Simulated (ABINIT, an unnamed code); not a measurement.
# SrGaSiH (P3m1): G0W0 on several meshes in ABINIT

Wanted: mesh dependence and cost of G0W0 for SrGaSiH (P3m1).

Program: ABINIT 10.8.3. Level of theory: LDA and many-body steps on it, plane waves. Results are calculated unless marked as measured.

Report form: the programs' logs are mostly left out.

### Step 1. The structure

The structure is trigonal, space group P3m1 (No. 156). Conventional cell: a = 4.188 Å, b = 4.188 Å, c = 5.003 Å, α = 90.00°, β = 90.00°, γ = 120.00°. Nearest to Sr lie 3 H at 2.47 Å and 3 Si at 3.28 Å and 3 Ga at 3.31 Å. Nearest to Ga lie 1 H at 1.77 Å and 3 Si at 2.47 Å. Nearest to Si lie 3 Ga at 2.47 Å and 3 Sr at 3.28 Å and 3 H at 3.33 Å. Nearest to H lie 1 Ga at 1.77 Å and 3 Sr at 2.47 Å. Farther neighbours are not listed.

As a file:

```cif
data_structure
_symmetry_space_group_name_H-M 'P 1'
_symmetry_Int_Tables_number 1
_cell_length_a 4.1881
_cell_length_b 4.1881
_cell_length_c 5.0025
_cell_angle_alpha 90.000
_cell_angle_beta 90.000
_cell_angle_gamma 120.000
_cell_volume 75.99
loop_
_atom_site_label
_atom_site_type_symbol
_atom_site_fract_x
_atom_site_fract_y
_atom_site_fract_z
_atom_site_occupancy
Sr1 Sr 0.00000 0.00000 0.00000 1
Ga2 Ga 0.66667 0.33333 0.54940 1
Si3 Si 0.33333 0.66667 0.44440 1
H4 H 0.66667 0.33333 0.90310 1
```

The cell and positions come from the Crystallography Open Database and are kept as given unless a step says otherwise.

### Step 2. Empty states on the mesh, 3×3×2 mesh, 155 bands

This step: ABINIT 10.8.3; DFT, LDA, plane waves, norm-conserving pseudopotentials.

The sums over transitions need many empty states on a uniform mesh; this step solves for them.

run.abi

```
acell 3*1.0 Angstrom
rprim 
  4.188100000006 -0.000000000001 0.000000000000
  -2.094050000002 3.627000993595 0.000000000000
  0.000000000000 0.000000000000 5.002500000000
ntypat 4
znucl 38 31 14 1
natom 4
typat 1 2 3 4
xred 
  0.000000000000 0.000000000000 0.000000000000
  0.666666666667 0.333333333333 0.549400000000
  0.333333333333 0.666666666667 0.444400000000
  0.666666666667 0.333333333333 0.903100000000
pp_dirpath "pseudos"
pseudos "Sr.upf, Ga.upf, Si.upf, H.upf"
ecut 45
ngkpt 3 3 2
nshiftk 1
shiftk 0 0 0
kptopt 1
chksymbreak 0
iscf -2
irdden 1
istwfk *1
nband 155
nbdbuf 14
tolwfr 1e-09
nstep 60
prtvol 0
indata_prefix "in"
outdata_prefix "out"
tmpdata_prefix "tmp"
```

Run with:

```
$ OMP_NUM_THREADS=1 mpirun -n 4 abinit run.abi > log
```

Run time: 87 s. Hardware: 4 MPI ranks of Arm Neoverse V1, shared host; peak memory 0.43 GiB.

This step gave:

```yaml
gap: 0.6675 eV
k_of_the_valence_top: 0, 0, 0.5
k_of_the_conduction_bottom: 0.3333, 0.3333, 0
least_direct_gap: 0.8800 eV
k_points_computed: 6
lowest_point_of_the_top_converged_band_above_the_valence_top: 67.5327 eV
```

On this mesh the gap is 0.667 eV.

The density comes from a self-consistent run that is not shown.

### Step 3. Screening, 3×3×2 mesh, 68 bands, screening to 114.3 eV

The RPA dielectric matrix is built and inverted for each q.

This step: RPA screening on LDA, plane waves, norm-conserving pseudopotentials.

run.abi: that of step 2 with these lines changed.

```diff
@@ -22,10 +22,11 @@
 chksymbreak 0
-iscf -2
-irdden 1
 istwfk *1
-nband 155
-nbdbuf 14
-tolwfr 1e-09
-nstep 60
-prtvol 0
+occopt 1
+irdwfk 1
+optdriver 3
+nband 68
+ecuteps 4.2
+inclvkb 2
+awtr 1
+symchi 1
 indata_prefix "in"
```

Run time: 17 s. Hardware: 4 MPI ranks; peak memory 0.83 GiB.

This step gave:

- ε∞ with local fields, on this mesh, along the program's q direction: 41.36
- the same without local fields: 45.89
- plasma frequency: 25.56 eV
- plane waves in the screening matrix: 225

Local fields lower ε∞ by 10 %. On a Γ-centred mesh this coarse the value itself is usually too large, while a short band sum pulls it down.

### Step 4. 3×3×2

The self-energy is evaluated for the states that the input lists, and the levels follow from it, in one-shot runs by the linearised quasiparticle equation.

This step: G0W0 on LDA, plane waves, norm-conserving pseudopotentials.

run.abi: that of step 3 with these lines changed.

```diff
@@ -25,8 +25,19 @@
 irdwfk 1
-optdriver 3
+optdriver 4
 nband 68
+gwcalctyp 0
+ecutsigx 45
+symsigma 1
+nkptgw 3
+kptgw 
+  0.0000000000 0.0000000000 0.5000000000
+  0.3333333333 0.3333333333 0.0000000000
+  0.0000000000 0.0000000000 0.0000000000
+bdgw 
+  16 21
+  17 20
+  17 21
 ecuteps 4.2
-inclvkb 2
-awtr 1
-symchi 1
+irdscr 1
+ppmodel 1
 indata_prefix "in"
```

The job ended after 9.4 s (4 MPI ranks; peak memory 0.66 GiB; 37 s of CPU time).

Numbers from this step:

* G0W0 gap on the points computed: 1.299 eV
* starting gap on the mesh: 0.6675 eV
* k of the valence top: 0, 0, 0.5
* k of the conduction bottom: 0.3333, 0.3333, 0
* Z at the valence top: 0.775
* Z at the conduction bottom: 0.793
* least direct G0W0 gap on the computed points: 1.731 eV

The gap on the mesh goes from 0.67 eV to 1.30 eV, a correction of +0.63 eV.

### Step 5. Empty states on the mesh, 3×3×4 mesh, 74 bands

This step: DFT, LDA, plane waves, norm-conserving pseudopotentials.

run.abi: that of step 4 with these lines changed.

```diff
@@ -17,3 +17,3 @@
 ecut 45
-ngkpt 3 3 2
+ngkpt 3 3 4
 nshiftk 1
@@ -22,22 +22,10 @@
 chksymbreak 0
+iscf -2
+irdden 1
 istwfk *1
-occopt 1
-irdwfk 1
-optdriver 4
-nband 68
-gwcalctyp 0
-ecutsigx 45
-symsigma 1
-nkptgw 3
-kptgw 
-  0.0000000000 0.0000000000 0.5000000000
-  0.3333333333 0.3333333333 0.0000000000
-  0.0000000000 0.0000000000 0.0000000000
-bdgw 
-  16 21
-  17 20
-  17 21
-ecuteps 4.2
-irdscr 1
-ppmodel 1
+nband 74
+nbdbuf 6
+tolwfr 1e-09
+nstep 60
+prtvol 0
 indata_prefix "in"
```

Elapsed: 46 s, on 4 MPI ranks; peak memory 0.39 GiB.

This step gave:

```yaml
gap: 0.6675 eV
k_of_the_valence_top: 0, 0, 0.5
k_of_the_conduction_bottom: 0.3333, 0.3333, 0
least_direct_gap: 0.8800 eV
k_points_computed: 10
lowest_point_of_the_top_converged_band_above_the_valence_top: 34.00 eV
```

On this mesh the gap is 0.667 eV.

### Step 6. Screening, 3×3×4 mesh, 68 bands, screening to 114.3 eV

This step: RPA screening on LDA, plane waves, norm-conserving pseudopotentials.

run.abi: that of step 5 with these lines changed.

```diff
@@ -22,10 +22,11 @@
 chksymbreak 0
-iscf -2
-irdden 1
 istwfk *1
-nband 74
-nbdbuf 6
-tolwfr 1e-09
-nstep 60
-prtvol 0
+occopt 1
+irdwfk 1
+optdriver 3
+nband 68
+ecuteps 4.2
+inclvkb 2
+awtr 1
+symchi 1
 indata_prefix "in"
```

It took 40 s on 4 MPI ranks; peak memory 1.1 GiB.

This step gave:

| Quantity | Value |
| --- | --- |
| ε∞ with local fields, on this mesh, along the program's q direction | 34.27 |
| the same without local fields | 38.03 |
| plasma frequency | 25.56 eV |
| plane waves in the screening matrix | 225 |

### Step 7. 3×3×4

This step: G0W0 on LDA, plane waves, norm-conserving pseudopotentials.

run.abi: that of step 6 with these lines changed.

```diff
@@ -25,8 +25,19 @@
 irdwfk 1
-optdriver 3
+optdriver 4
 nband 68
+gwcalctyp 0
+ecutsigx 45
+symsigma 1
+nkptgw 3
+kptgw 
+  0.0000000000 0.0000000000 0.5000000000
+  0.3333333333 0.3333333333 0.0000000000
+  0.0000000000 0.0000000000 0.0000000000
+bdgw 
+  16 21
+  17 20
+  17 21
 ecuteps 4.2
-inclvkb 2
-awtr 1
-symchi 1
+irdscr 1
+ppmodel 1
 indata_prefix "in"
```

The job ended after 13 s (4 MPI ranks; peak memory 0.89 GiB).

Numbers from this step:

```
G0W0 gap on the points computed              : 1.367 eV
starting gap on the mesh                     : 0.6675 eV
k of the valence top                         : 0, 0, 0.5
k of the conduction bottom                   : 0.3333, 0.3333, 0
Z at the valence top                         : 0.778
Z at the conduction bottom                   : 0.797
least direct G0W0 gap on the computed points : 1.769 eV
```

Against G0W0 in ABINIT (3×3×2 mesh, 68 bands, screening to 114.3 eV, Godby-Needs plasmon pole), the gap moves by +0.068 eV.

### Step 8. The runs together

Times are wall times on 4 MPI ranks of Arm Neoverse V1, shared host, good to a factor of about two. A run's time includes the screening step that it read.

```tsv
run	mesh	bands	screening cutoff (eV)	DFT gap (eV)	gap on the mesh (eV)	direct (eV)	ε∞ used	time
3×3×2	3×3×2	68	114.3	0.667	1.299	1.731	41.36	26 s
3×3×4	3×3×4	68	114.3	0.667	1.367	1.769	34.27	53 s
```

### Step 9. Results

```yaml
3x3x2: 1.299 eV
3x3x4: 1.367 eV
known_limits: not at the basis limit; mesh may overstate the screening; no spin-orbit coupling; coarse k mesh
```

What this shows: 3×3×4: +0.068 eV against 3×3×2. Bands and cutoff are finite, so the gap is not at the basis limit. The miss can reach some tenths of an eV and take either sign; the mesh is an error of its own. In the G0W0 runs levels were corrected at 3 k points alone, so a gap called «on the mesh» is the least over those, and an edge elsewhere would be missed. A denser mesh or path gives a starting gap of 0.32 eV: the GW mesh misses a band edge, so its gaps are not the fundamental one. The 3×3×2 mesh is coarse for this cell, which bears on the long-range parts of exchange and screening. The RPA ε∞ on this mesh reaches over 25; with a narrow direct gap a coarse mesh can overstate it, and the correction is then too small. The many-body steps are scalar-relativistic: spin-orbit coupling is not in them.

[Paths, hosts, dates, memory and timing lines, banners, echoed tables and standing remarks are left out of the program output.]

[Logs are printed without paths, hosts, clocks, repeated set-up lines and the standing remarks that a program may print on its own settings, such as how far it seeks lower states.]

[Runs of the session that timed out or met a known fault of the program may be left out.]

[Hosts, paths, dates, database ids (printed as entryN), source tags and the programs' standing remarks are cut or masked in the printed files.]

[G0W0 gaps are taken among the corrected bands and points alone; a level outside them can change the order at an edge.]

[Where the unnamed code stands beside ABINIT at settings called matched, ABINIT's density can come from a denser mesh and the files from another edition; pairs whose starting gaps differed by over 0.03 eV were left out, so agreement reads better than it is.]
